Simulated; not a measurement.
# Static permittivity of expanded cubic HfO₂ from its softening polar mode, and the equivalent oxide thickness

I have a linear-response calculation of cubic hafnium dioxide with its volume expanded by 6 %, and before I believe its static permittivity I want to reach it by hand from smaller strains. The matter is practical: the higher the permittivity of a gate insulator, the thicker the film can be for the same capacitance. If a modest change of volume moves the permittivity strongly, I should know by what law, and how much of the gain survives in a layered capacitor.

| quantity | symbol | value | unit | origin |
| --- | --- | --- | --- | --- |
| expansion of the withheld run | X^* | 6 | % | imposed in the run |
| optical permittivity there | ε_∞^* | 5.424 | – | computed [1] |
| static permittivity at rest | ε_0(V_0) | 34.76 | – | computed [1] |
| film thickness | t | 3 | nm | chosen condition |
| interfacial SiO₂ | t_i | 0.8 | nm | chosen condition |
| reference permittivity in the definition of the equivalent oxide thickness (that of thermal SiO₂) | κ_SiO_2 | 3.9 | – | chosen condition: the customary reference value, no measurement cited |

[1] Computed: unnamed code, plane waves and PAW, LDA, linear response at the zone centre, on cells relaxed at the same level.

## One mode carries the lattice part

In Gaussian units, the ions add to the optical permittivity ε∞ the sum

ε₀ − ε∞ = Σ (4πe²/V) Z̃²/ω_TO²

over the infrared-active modes. V is the volume of the primitive cell, ω_TO the transverse optical frequency, and Z̃ the mode's effective charge in units of e, divided by the root of the mass that moves. Fluorite has only one such frequency, threefold degenerate, so each field direction has one term and I lose nothing by keeping one. Inverting it gives

Y ≡ 1/(ε₀ − ε∞) = Vω²/(4πe²Z̃²)

The squared frequency is a difference: a short-range restoring force less a dipolar force that favours the displacement. Both weaken as the crystal expands, but the short-range repulsion does so much faster, and the difference shrinks. My first approximation is to take ω² as linear in volume over a few per cent. The second is to hold Z̃ constant; the Born charge changes by under one per cent up to the expanded volume. The third is to drop the small quadratic term that the factor V brings in. With X = V/V₀ − 1, what remains is

Y ≈ a + bX, with b < 0

The permittivity itself therefore rises faster than linearly, and would diverge where Y reaches zero.

## The line through the smaller strains

I fit Y by least squares to five volumes, leaving out the one I want to check.

Static and optical permittivity; X = V/V₀ − 1, Y = 1/(ε₀ − ε∞); u = X less its mean, w = Y less its mean; the sums of the last two columns are S_xx and S_xy (computed: unnamed code, plane waves and PAW, LDA, linear response at the zone centre, on cells relaxed at the same level):

| ε₀ | ε∞ | X (%) | Y | u | w | u² | u·w |
| --- | --- | --- | --- | --- | --- | --- | --- |
| 28.087 | 5.390 | −4.0 | 0.04406 | −3.00 | 0.007476 | 9.000 | −0.022428 |
| 31.033 | 5.391 | −2.0 | 0.03900 | −1.00 | 0.002416 | 1.000 | −0.002416 |
| 32.779 | 5.393 | −1.0 | 0.03651 | 0.00 | −0.000074 | 0.000 | 0.000000 |
| 34.760 | 5.395 | 0.0 | 0.03405 | 1.00 | −0.002534 | 1.000 | −0.002534 |
| 39.533 | 5.402 | 2.0 | 0.02930 | 3.00 | −0.007284 | 9.000 | −0.021852 |
| sum |  | −5.0 | 0.18292 |  |  | 20.000 | −0.049230 |
| mean |  | −1.00 | 0.036584 |  |  |  |  |

The slope is

b = S_xy/S_xx = (−0.049230)/20.000 = −0.002462 per %

and the value of the line at rest is

a = Ȳ − bX̄ = 0.036584 − (−0.002462) × (−1.00) = 0.034122

Near rest, then, one per cent of volume changes the lattice part by about 7 %. A small relative error in the cell volume therefore enters the lattice part about sevenfold.

At the expanded volume

Y∗ = a + bX∗ = 0.034122 + (−0.002462) × 6.000 = 0.01935

ε₀∗ = ε∞∗ + 1/Y∗ = 5.424 + 1/0.01935 = 57.10

The optical part here comes from the very run I am checking. That is harmless: the value at rest, 5.395, would lower the result by only 0.029.

To see whether the inverse law earns its keep, I also draw a straight line in ε₀ itself, with the slope from the rows at −2 % and +2 %:

ε₀,lin∗ = 34.76 + (39.533 − 31.033)/4 × 6.000 = 47.51

The inverse line reaches zero at

X_c = −a/b = −0.034122/(−0.002462) = 13.9 %

## What a film would gain

I imagine a 3 nm film of this phase on 0.8 nm of interfacial SiO₂. For capacitors in series the terms thickness/permittivity add. Equating their sum to that of a single SiO₂ layer, and giving the interface the reference permittivity, I get

EOT = tᵢ + t κ_SiO₂/κ

At rest

EOT₀ = 0.8000 + 3.000 × 3.900/34.76 = 1.14 nm

and at the expanded volume

EOT∗ = 0.8000 + 3.000 × 3.900/57.10 = 1.00 nm

| step | symbol | value | unit |
| --- | --- | --- | --- |
| slope of the inverse lattice part | b | −0.002462 |  per % |
| inverse lattice part at rest | a | 0.034122 | – |
| inverse lattice part at the withheld volume | Y^* | 0.01935 | – |
| static permittivity, from the line in 1/(ε₀ − ε∞) | ε_0^* | 57.10 | – |
| static permittivity, from a straight line in ε₀ itself through the rows either side of rest | ε(0,lin)^* | 47.51 | – |
| expansion at which the line reaches zero | X_c | 13.9 | % |
| equivalent oxide thickness at rest | EOT_0 | 1.14 | nm |
| and at the expanded volume | EOT^* | 1.00 | nm |

## Against the full calculation

The reference is the LDA linear-response result for the expanded cell, at the same level as the fitted rows. The comparison therefore tests the volume law and not the absolute permittivity.

| quantity | model | reference value | unit | model less reference |
| --- | --- | --- | --- | --- |
| static permittivity, inverse law | 57.10 | 54.79 (a) | – | +2.3 (+4.2 %) |
| static permittivity, linear law | 47.51 | 54.79 (a) | – | −7.28 (−13.3 %) |

(a) Full calculation of the withheld run, as in [1].

The inverse law is too high by 4.2 %, the straight line in ε₀ too low by 13.3 %. The straight line misses the growth of the slope as the mode softens.

The overshoot of the inverse law can be traced in the fitted rows. Over three successive steps of 2 %, from −4 % to +2 %, Y drops by roughly 0.0051, 0.0049 and 0.0048. The drops shrink by 0.0001 to 0.0002 each time. If I let them go on shrinking at that pace for two more steps, Y ends four to five per cent above my line, and the lattice part, about 52, comes down by a little over 2. That is the size and the sign of the miss.

The bend belongs to ω². A strictly linear fall of ω², multiplied by the growing V, would bend Y downwards, and the small change of the Born charge enters Z̃² at under two per cent. What remains is ω² itself, and the full calculation shows that it does fall more and more slowly as the crystal expands, up to the withheld volume. If this continues, the mode goes soft only beyond 13.9 %.

I would not use the line near that point in any case. The calculation is harmonic and static, whereas anharmonic and thermal motion stiffen a nearly soft mode and hold the permittivity down. The cubic phase also needs high temperature or dopants to be stable. At zero temperature it is unstable at the zone boundary towards the tetragonal phase, an instability that a zone-centre calculation does not see.

## What the near hit says about cubic HfO₂

The large permittivity of this crystal rests on a partial cancellation of two forces, and expansion upsets the balance. Between rest and 6 % the ions keep nearly the same effective charge, while the full calculation implies that ω² falls by rather more than 40 %. The lattice part follows the inverse law well enough for an estimate a few per cent of volume beyond the fitted rows, with a known tendency to come out high.

For the equivalent oxide thickness the effect is modest. The estimated permittivity rises by a factor of 1.64, yet the stack gains only a little over 0.1 nm, because the interfacial oxide already supplies 0.8 nm of the total. The error of the inverse law changes the thickness by less than 0.01 nm. These figures show the size of the effect and are no design rule: a real film is polycrystalline or amorphous and clamped to its substrate, so it does not expand equally in all directions as my crystal does.

Measured cost of this study's runs, whether or not they are used above (LDA, HfO2, 3 atoms, cutoff 420 eV), all on 4 threads of Arm Neoverse V1, shared host:

| run | k-mesh | runs | wall time |
| --- | --- | --- | --- |
| cell relaxation | 6×6×6 | 1 | 2 s |
| cell relaxation | 8×8×8 | 2 | 1.6 to 2.1 s each |
| DFPT phonons and Raman tensors | 8×8×8 | 1 | 3.1 min |
| SCF | 8×8×8 | 9 | 0.64 to 0.69 s each |
| DFPT phonons | 8×8×8 | 9 | 11 to 22 s each |

[Starting structures of one or more of these runs were taken from the Crystallography Open Database.]
